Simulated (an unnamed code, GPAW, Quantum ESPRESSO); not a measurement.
# Angle-resolved view of the (111) face of fcc Al (6-atom slab), part 2 of 8

How far below the vacuum do the levels of the (111) face of fcc Al (6-atom slab) lie, and where along the normal do they sit?

Measurements to set the runs against:
- Work function, clean Al(111): 4.24 eV (quoted literature experimental value). Quoted in “Microstructure, Corrosion and Mechanical Properties of TiC Particles/Al-5Mg Composite Fillers for Tungsten Arc Welding of 5083 Aluminum Alloy”, 2019, pmc:6766326.

unnamed code, Quantum ESPRESSO 7.5 and GPAW 26.7.0; DFT, PBE, plane-wave PAW, default files, scalar-relativistic (the session's first sound run).

So far, work function, upper face (eV): step 3 (relaxing the atoms) 4.09.

## 4. Layer-resolved bands, DOS and potential

This is the main run. States are solved along the surface zone's path and weighed by where they lie along the normal, since photoemission sees the top layers.

File input.yaml:

```yaml
crystal:
  lattice:
    - [2.8635066922, 0.0, 0.0]
    - [1.4317533461, 2.4798695393, 0.0]
    - [0.0, 0.0, 24.6902171181]
  atoms:
    - { symbol: Al, position: [0.0, 0.0, 0.736681396] }
    - { symbol: Al, position: [0.3333333333, 0.3333333333, 0.641101815] }
    - { symbol: Al, position: [0.6666666667, 0.6666666667, 0.547347567] }
    - { symbol: Al, position: [0.0, 0.0, 0.452652433] }
    - { symbol: Al, position: [0.3333333333, 0.3333333333, 0.358898185] }
    - { symbol: Al, position: [0.6666666667, 0.6666666667, 0.263318604] }
kpoints:
  mp_grid: { grid: [18, 18, 1] }
scf:
  occupations: { method: fermi_dirac, width: 0.05 }
  n_extra_bands: 8
hamiltonian:
  xc: pbe
  pseudopotentials: { kind: paw }
output:
  forces: true
  write_potential: true
  volumetric_format: []
  efg: { contact_densities: true }
  dos:
    projected: true
    de: 0.05
    e_range: [-30, 12]
    method: { smearing: { sigma: 0.15, scheme: gaussian } }
  eigenstates:
    kpoints:
      - [-0.33333333, 0.33333333, 0.0]
      - [-0.36666667, 0.31666667, 0.0]
      - [-0.4, 0.3, 0.0]
      - [-0.43333333, 0.28333333, 0.0]
      - [-0.46666667, 0.26666667, 0.0]
      - [0.5, 0.25, 0.0]
      # [... 40 more points ...]
      - [-0.36666667, 0.26666667, 0.0]
      - [-0.35, 0.3, 0.0]
    e_range: [-8.0, 4.0]
    unfold:
      supercell_matrix: [[1, 0, 0], [0, 1, 0], [0, 0, 1]]
      layers:
        axis: 3
        edges: [0.101255, 0.405305, 0.428979, 0.571021, 0.594695, 0.898745]
```

Run with:

```sh
> dft run input.yaml --threads 8 --pin off --max-ram 14336MiB --backend cpu --events-out ev --progress --plain --runs-dir out
```

Numbers of over 12 decimals in the logs are rounded to 6 here.

The log of the run:

```text
[...]
Crystal: 6 atoms, lattice volume = 175.328 Å³
Basis set: ecut = 420 eV, 3443 PW (Γ), exchange–correlation on 40×40×360 points (8 copies of the dense FFT grid, shifted against one another)
Bands: 17, of which v1, the nominal top of the filled ones, is band 9 counted from 1 (8 counted from 0)
Symmetry: 12 space group operations
[...]
k-points: 37 of 324
[...]
SCF iter   1: F=—  HF=-3224.292501 eV  |F-HF|=—  |Δ(HF+E_count)|=         —  Δρ=1.11e-3  dr2=3.16e-2  ethr=1.77e-3  ⟨swp⟩=9.0  Hψ=4735  notcnv=0  defer=8
[...]
SCF iter   6: F=-3224.291662 eV  HF=-3224.291662 eV  |F-HF|=6.74e-9  |Δ(HF+E_count)|=   1.86e-7  Δρ=1.48e-6  dr2=6.30e-9  ethr=5.56e-10  ⟨swp⟩=18.3  Hψ=5503  notcnv=0
SCF 1 converged in 6 iterations: F = -3224.291662 eV  dr2 = 6.30e-9
[...]
SCF converged after 6 iterations
Free energy (F): -3224.291662 eV
[...]
Internal energy: -3224.269334 eV  (E = F + TS)
E sigma→0 (E₀):  -3224.280498 eV
Entropy (-TS):   -0.022328 eV (-3.721 meV/atom)
Fermi energy:    2.767954 eV
[...]
--- Forces (eV/Å), atoms counted from 1 ---
  atom   1  Al     0.00000000     0.00000000    -0.01484838
  atom   2  Al     0.00000000     0.00000000     0.03623996
  atom   3  Al     0.00000000    -0.00000000    -0.01037637
  atom   4  Al     0.00000000     0.00000000     0.01037637
  atom   5  Al    -0.00000000    -0.00000000    -0.03623996
  atom   6  Al     0.00000000    -0.00000000     0.01484838
  max |Σ_I F_I| component: 8.10e-18 eV/Å
[...]
atom   1  Al V_zz =    +1.291531   η = 0.0000   by run symmetry: allowed
            electrostatic potential = -1223.380401 V   contact ρ = 10088.767158 e/Å³
  atom   2  Al V_zz =    -0.340044   η = 0.0000   by run symmetry: allowed
            electrostatic potential = -1223.518431 V   contact ρ = 10086.970941 e/Å³
  atom   3  Al V_zz =    -0.023545   η = 0.0000   by run symmetry: allowed
            electrostatic potential = -1223.517401 V   contact ρ = 10087.036641 e/Å³
  atom   4  Al V_zz =    -0.023545   η = 0.0000   by run symmetry: allowed
            electrostatic potential = -1223.517401 V   contact ρ = 10087.036641 e/Å³
  atom   5  Al V_zz =    -0.340044   η = 0.0000   by run symmetry: allowed
            electrostatic potential = -1223.518431 V   contact ρ = 10086.970941 e/Å³
  atom   6  Al V_zz =    +1.291531   η = 0.0000   by run symmetry: allowed
            electrostatic potential = -1223.380401 V   contact ρ = 10088.767158 e/Å³
--- Band table (eV; the first three rows and the last of 37) ---
  k-point 0: bands = [... 5 lower, -2.6569, -0.9293, 1.1567, 3.2330, 5.1262, 6.2029, 7.3771, 7.6091, ... 4 higher]
  k-point 1: bands = [... 5 lower, -2.5842, -0.8598, 1.2261, 3.3014, 5.1942, 6.2752, 7.4466, 7.6772, ... 4 higher]
  k-point 2: bands = [... 5 lower, -2.3663, -0.6517, 1.4337, 3.5049, 5.3953, 6.4902, 7.6497, 7.8733, ... 4 higher]
  k-point 36: bands = [... 5 lower, 0.1975, 0.7552, 0.9439, 0.9439, 1.4261, 2.1033, 2.1033, 3.5392, ... 4 higher]
```

The job ended after 1.9 s (8 threads of Arm Neoverse V2, shared host; peak memory 0.61 GiB; 13 s of CPU time).

Numbers from this step:

- free energy: -3224.2917 eV
- energy at zero smearing: -3224.2805 eV
- smearing term TS: 0.02233 eV
- Fermi energy: 2.768 eV
- share of occupied states in no projected shell: 0.0155 of the occupied states in the window
- DOS at the Fermi level: 2.727 states/eV/cell
- work function, upper face: 4.046 eV
- work function, lower face: 4.046 eV

A(k,E), total over k along the path and E. Zero: Fermi level.

Ten even steps from '0' (0.02 eV⁻¹) to '9' (4.53 eV⁻¹), each cell a mean:
```
234356310001110000312214564354
253365221000000002333222113542
545564002100000121233121013233
535763000122222200032222356336
224551200001110000132323422421
234630120000000001223321001552
655630012000000022014331124645
357312001210001210013324553264
787211100023332000023322211366
884120210000000000201331123358
972111021000000002102333334368
932202002100000121021343433659
432110200222112200110243356476
232120110001221001201155545751
021211011000000012011135677510
023111102200000220021126775100
003220200122222100211224310000
002212120001110001112231000000
001222112000000021021320000000
000321201210001210212300000000
000132120023232101122200000000
000022212000000021123100000000
```
Columns: k along the path (Å⁻¹) from 0 to 3.46; rows upwards: E (eV) from -7.7 to 2.24.

A(k,E), top over k along the path and E. Zero: Fermi level.

Ten even steps from '0' (0.01 eV⁻¹) to '9' (1.62 eV⁻¹), each cell a mean:
```
234346310001110000212214554353
253365221000000002333222113642
544563002100000121233121012233
534753000132223200042222355336
224541200001110000122323421321
245620120000000001223221001552
655420012000000022014331124645
356302001210001210013324553164
675211100023332100022323211356
773120210000000000201331123348
951111021000000002102333333358
721202002100000121021243333558
331110200221112200110243355464
122120110001221001201145545740
021112011000000012011125676310
013111101200000120021125553000
002220200122222100211123210000
001211120001110001111231000000
000221112000000022021310000000
000221201210001210212200000000
000032120023332101122200000000
000022212000000011122000000000
```
Columns: k along the path (Å⁻¹) from 0 to 3.46; rows upwards: E (eV) from -7.7 to 2.24.

A(k,E), middle over k along the path and E. Zero: Fermi level.

Ten even steps from '0' (0.01 eV⁻¹) to '9' (1.44 eV⁻¹), each cell a mean:
```
122243200000000000211202332243
232244210000000001232111112331
333444001100000010222011003112
323543000111111100021112245224
113351100000100000121213321421
123430110000000001122121001431
333620011000000011012221123432
346401001210001210012212332133
767200000012221000013211100256
664010100000000000101321012247
671011010000000001002222222265
931101001000000010010332223538
521100100111011100110133355257
222010110001110000101044432471
021101011000000011001133235710
022101001100000110010125786100
012210100122122100101115520000
002111010000100001101121000000
001121001000000011011130000000
000311100110000110112210000000
000121110011111001111200000000
000030201000000011112100000000
```
Columns: k along the path (Å⁻¹) from 0 to 3.46; rows upwards: E (eV) from -7.7 to 2.24.

Peaks of A(k,E) at the labelled points: for each region the eleven nearest the zero at most, each over 6 % of that point's highest, and the highest may be left out; weight and spread sum the levels within three half widths or 0.3 eV, so near peaks share levels. Peaks of the spectral function, the first 40 of 60 rows:

```
point  weight on  E (eV)  A (1/eV)  weight near the peak  rms spread of levels (eV)
    K      total   -3.14      7.05                     5                      0.218
    K      total   -2.68     6.519                     3                      0.057
    K      total   -1.84     5.676                     3                      0.089
    K      total   -1.34     2.957                     1                          0
    K      total   -0.66     4.565                     2                          0
    K      total    0.78     4.872                     3                       0.13
    K        top   -3.12     1.577                 1.446                      0.219
    K        top   -2.66     2.542                 1.231                      0.056
    K        top   -1.84     1.824                  1.01                      0.093
    K        top   -1.34     0.895                 0.288                          0
    K        top   -0.66     1.716                  0.76                          0
    K        top    0.78       1.8                 1.078                      0.127
    K     middle   -3.14     3.032                 1.529                      0.127
    K     middle   -1.82     1.906                 0.947                      0.072
    K     middle   -1.36     0.787                 0.264                          0
    K     middle   -0.66     0.626                 0.254                          0
    K     middle    0.78     0.991                  0.67                      0.136
    K     middle    1.02     0.832                  0.67                      0.136
    Γ      total   -7.12     2.144                     1                          0
    Γ      total   -5.42     2.158                     1                          0
    Γ      total    -3.7     2.157                     1                          0
    Γ      total   -1.62     2.147                     1                          0
    Γ      total    0.46     2.154                     1                          0
    Γ        top   -7.12     0.802                 0.374                          0
    Γ        top   -5.42     0.749                 0.347                          0
    Γ        top    -3.7     0.764                 0.354                          0
    Γ        top   -1.62     0.804                 0.375                          0
    Γ        top    0.46     0.789                 0.366                          0
    Γ     middle   -7.12     0.445                 0.207                          0
    Γ     middle   -5.42     0.552                 0.257                          0
    Γ     middle    -3.7      0.37                 0.171                          0
    Γ     middle   -1.62     0.508                 0.238                          0
    Γ     middle    0.46     0.392                 0.182                          0
    M      total   -5.04      4.68                     2                      0.004
    M      total   -4.54     4.643                     2                      0.029
    M      total   -3.76     4.135                     2                      0.051
    M      total   -2.96     2.549                     1                          0
    M      total   -2.46     2.467                     1                          0
    M      total   -1.34     2.757                     2                      0.138
    M      total    -1.1      2.75                     2                      0.138
```

The DOS has structure finer than the step of the table below, so its rows give means over 0.25 eV, whole bins alone (the curve runs from -12.7 to 1.98 eV). Peaks (eV: height): total -5.025: 2.45, -2.825: 2.77, -2.025: 2.54, -1.325: 2.83, -0.525: 3.54, -0.125: 2.76, 1.375: 3.33; Al 3p -5.825: 1.17, -5.025: 1.57, -2.825: 2.05, -2.025: 1.93, -1.325: 1.90, -0.525: 2.30, 1.375: 2.16; Al 3s -8.125: 0.541, -5.025: 0.851, -4.325: 0.708, -2.925: 0.713, -1.225: 0.854, -0.525: 1.10, 1.075: 0.989.

DOS against E, zero at the Fermi level; means over each step; values in states/eV/cell:

```
E (eV)    total   Al 3p    Al 3s
-11.50        0       0   2.8e-6
-11.25  0.00202  2.8e-4  0.00174
-11.00   0.0873  0.0156   0.0717
-10.75    0.266  0.0679    0.198
-10.50    0.381   0.143    0.239
-10.25    0.542   0.231    0.310
-10.00    0.644   0.321    0.322
 -9.75    0.568   0.303    0.264
 -9.50    0.914   0.514    0.399
 -9.25    0.800   0.460    0.339
 -9.00    0.997   0.608    0.387
 -8.75    0.947   0.591    0.354
 -8.50    0.964   0.599    0.363
 -8.25     1.35   0.856    0.494
 -8.00     1.19   0.758    0.425
 -7.75     1.15   0.746    0.396
 -7.50     1.35   0.892    0.456
 -7.25     1.28   0.841    0.433
 -7.00     1.39   0.892    0.494
 -6.75     1.65    1.07    0.571
 -6.50     1.54    1.01    0.523
 -6.25     1.51   0.988    0.509
 -6.00     1.58    1.06    0.518
 -5.75     1.69    1.12    0.555
 -5.50     1.52   0.984    0.528
 -5.25     1.68    1.04    0.621
 -5.00     2.33    1.49    0.816
 -4.75     1.72    1.10    0.601
 -4.50     1.66    1.07    0.572
 -4.25     2.04    1.36    0.665
 -4.00     2.08    1.40    0.651
 -3.75     2.12    1.45    0.642
 -3.50     2.07    1.41    0.625
 -3.25     2.04    1.49    0.525
 -3.00     2.62    1.93    0.658
 -2.75     2.55    1.91    0.610
 -2.50     2.03    1.50    0.490
 -2.25     1.92    1.43    0.457
 -2.00     2.41    1.84    0.527
 -1.75     2.16    1.58    0.529
 -1.50     2.25    1.50    0.689
 -1.25     2.75    1.83    0.839
 -1.00     2.11    1.36    0.681
 -0.75     2.11    1.31    0.719
 -0.50     3.16    2.07    0.959
 -0.25     2.53    1.74    0.674
  0.00     2.71    1.84    0.739
  0.25     2.51    1.69    0.686
  0.50     2.23    1.41    0.691
  0.75     2.68    1.71    0.798
  1.00     3.11    1.96    0.936
  1.25     3.12    2.00    0.897
  1.50     2.86    1.87    0.767
  1.75     2.86    1.90    0.693
```

Sums over each group's atoms; a table of it gives point samples, which can step over narrow peaks. Table of DOS of the group by E, zero at the Fermi level; 7 of 10 lines; values in states/eV:

```
E (eV)  other layers: Al 3p  layer 2: Al 3p  layer 3: Al 3p  middle: Al 3p  layer 1: Al 3p  other layers: Al 3s  layer 1: Al 3s
-12.68                    0               0               0              0               0                    0               0
-12.07                    0               0               0              0               0                    0               0
-11.47                    0               0               0              0               0                    0               0
-10.88               0.0123         0.00725         0.00637        0.00637         0.00507               0.0332         0.00730
-10.28               0.0543          0.0317          0.0607         0.0607          0.0226                0.103          0.0308
 -9.68               0.0843          0.0555          0.0652         0.0652          0.0289               0.0822          0.0283
 -9.07                0.166           0.108          0.0982         0.0982          0.0584                0.121          0.0565
 -8.68                0.171           0.110           0.110          0.110          0.0616                0.107          0.0527
 -8.07                0.283           0.185           0.163          0.163          0.0982                0.159          0.0937
 -7.47                0.291           0.176           0.149          0.149           0.115                0.148          0.0861
 -6.88                0.350           0.199           0.187          0.187           0.151                0.221           0.124
 -6.28                0.295           0.173           0.205          0.205           0.123                0.178          0.0966
 -5.67                0.347           0.189           0.193          0.193           0.158                0.199           0.112
 -5.08                0.487           0.243           0.247          0.247           0.244                0.285           0.157
 -4.47                0.371           0.190           0.185          0.185           0.182                0.212           0.113
 -3.88                0.500           0.256           0.223          0.223           0.245                0.230           0.118
 -3.27                0.464           0.229           0.224          0.224           0.236                0.180           0.109
 -2.67                0.646           0.314           0.250          0.250           0.332                0.170          0.0844
 -2.08                0.615           0.275           0.306          0.306           0.340                0.199           0.104
 -1.68                0.452           0.189           0.270          0.270           0.263                0.202           0.115
 -1.07                0.568           0.260           0.244          0.244           0.308                0.270           0.171
 -0.47                0.707           0.305           0.356          0.356           0.402                0.332           0.192
 -0.07                0.663           0.315           0.265          0.265           0.348                0.253           0.130
  0.12                0.613           0.291           0.288          0.288           0.322                0.243           0.128
  0.72                0.629           0.270           0.219          0.219           0.359                0.286           0.122
  1.32                0.729           0.289           0.337          0.337           0.439                0.287           0.119
  1.93                0.696           0.344           0.256          0.256           0.353                0.223           0.110
```

This run's widths, added to any smearing of the DOS itself: Gaussian 0.45 eV, Lorentzian 0.2 eV plus 0.03 an eV of depth. The intensity by binding energy, zero at the Fermi level; values in % of the maximum within 13 eV:

```
binding energy (eV)  21.2 eV  40.8 eV  100 eV  1486.7 eV  9251.7 eV
               -1.0     3.43     3.48    3.51       3.42       3.39
               -0.5     8.40     8.58    8.67       8.36       8.26
                0.0     51.3     52.9    53.6       51.0       50.2
                0.5     98.9     99.3    99.5       98.8       98.5
                1.0     93.5     92.9    92.5       93.6       93.8
                1.5     89.1     91.3    92.2       88.5       87.3
                2.0     75.9     83.7    86.5       74.2       70.6
                2.5     75.4     82.4    85.3       73.9       70.5
                3.0     83.4     89.5    92.0       82.0       79.0
                3.5     81.6     83.8    84.5       80.9       79.6
                4.0     83.2     82.3    82.4       83.2       83.1
                4.5     79.4     76.2    75.6       79.8       80.6
                5.0     83.6     79.1    78.0       84.3       85.6
                5.5     73.0     69.0    68.2       73.5       74.5
                6.0     68.2     65.3    64.7       68.4       69.0
                6.5     66.5     63.0    62.2       66.9       67.6
                7.0     62.2     58.5    57.7       62.6       63.5
                7.5     56.0     52.3    51.8       56.5       57.3
                8.0     53.3     48.9    48.3       53.9       55.0
                8.5     48.5     43.6    42.8       49.4       50.7
                9.0     43.7     37.9    37.2       44.8       46.4
                9.5     39.3     32.5    31.6       40.6       42.6
               10.0     33.0     25.6    24.6       34.6       36.9
               10.5     24.6     17.8    16.9       26.1       28.4
               11.0     12.4     8.68    8.17       13.2       14.4
               11.5        -     3.54    3.38       4.95       5.32
               12.0        -     2.04    1.97       2.64       2.80
               12.5        -     1.43    1.39       1.79       1.88
```

(Continued in part 3 of 8.)

[Logs are printed without paths, hosts, clocks, repeated set-up lines and the standing remarks that a program may print on its own settings, such as how far it seeks lower states.]

[Hosts, paths, dates, database ids (printed as entryN), source tags and the programs' standing remarks are cut or masked in the printed files.]

[Maps of the electrostatic potential energy from the unnamed code leave out the sawtooth potential of an applied field or a dipole correction, so their vacuum need not be flat; work functions include it.]
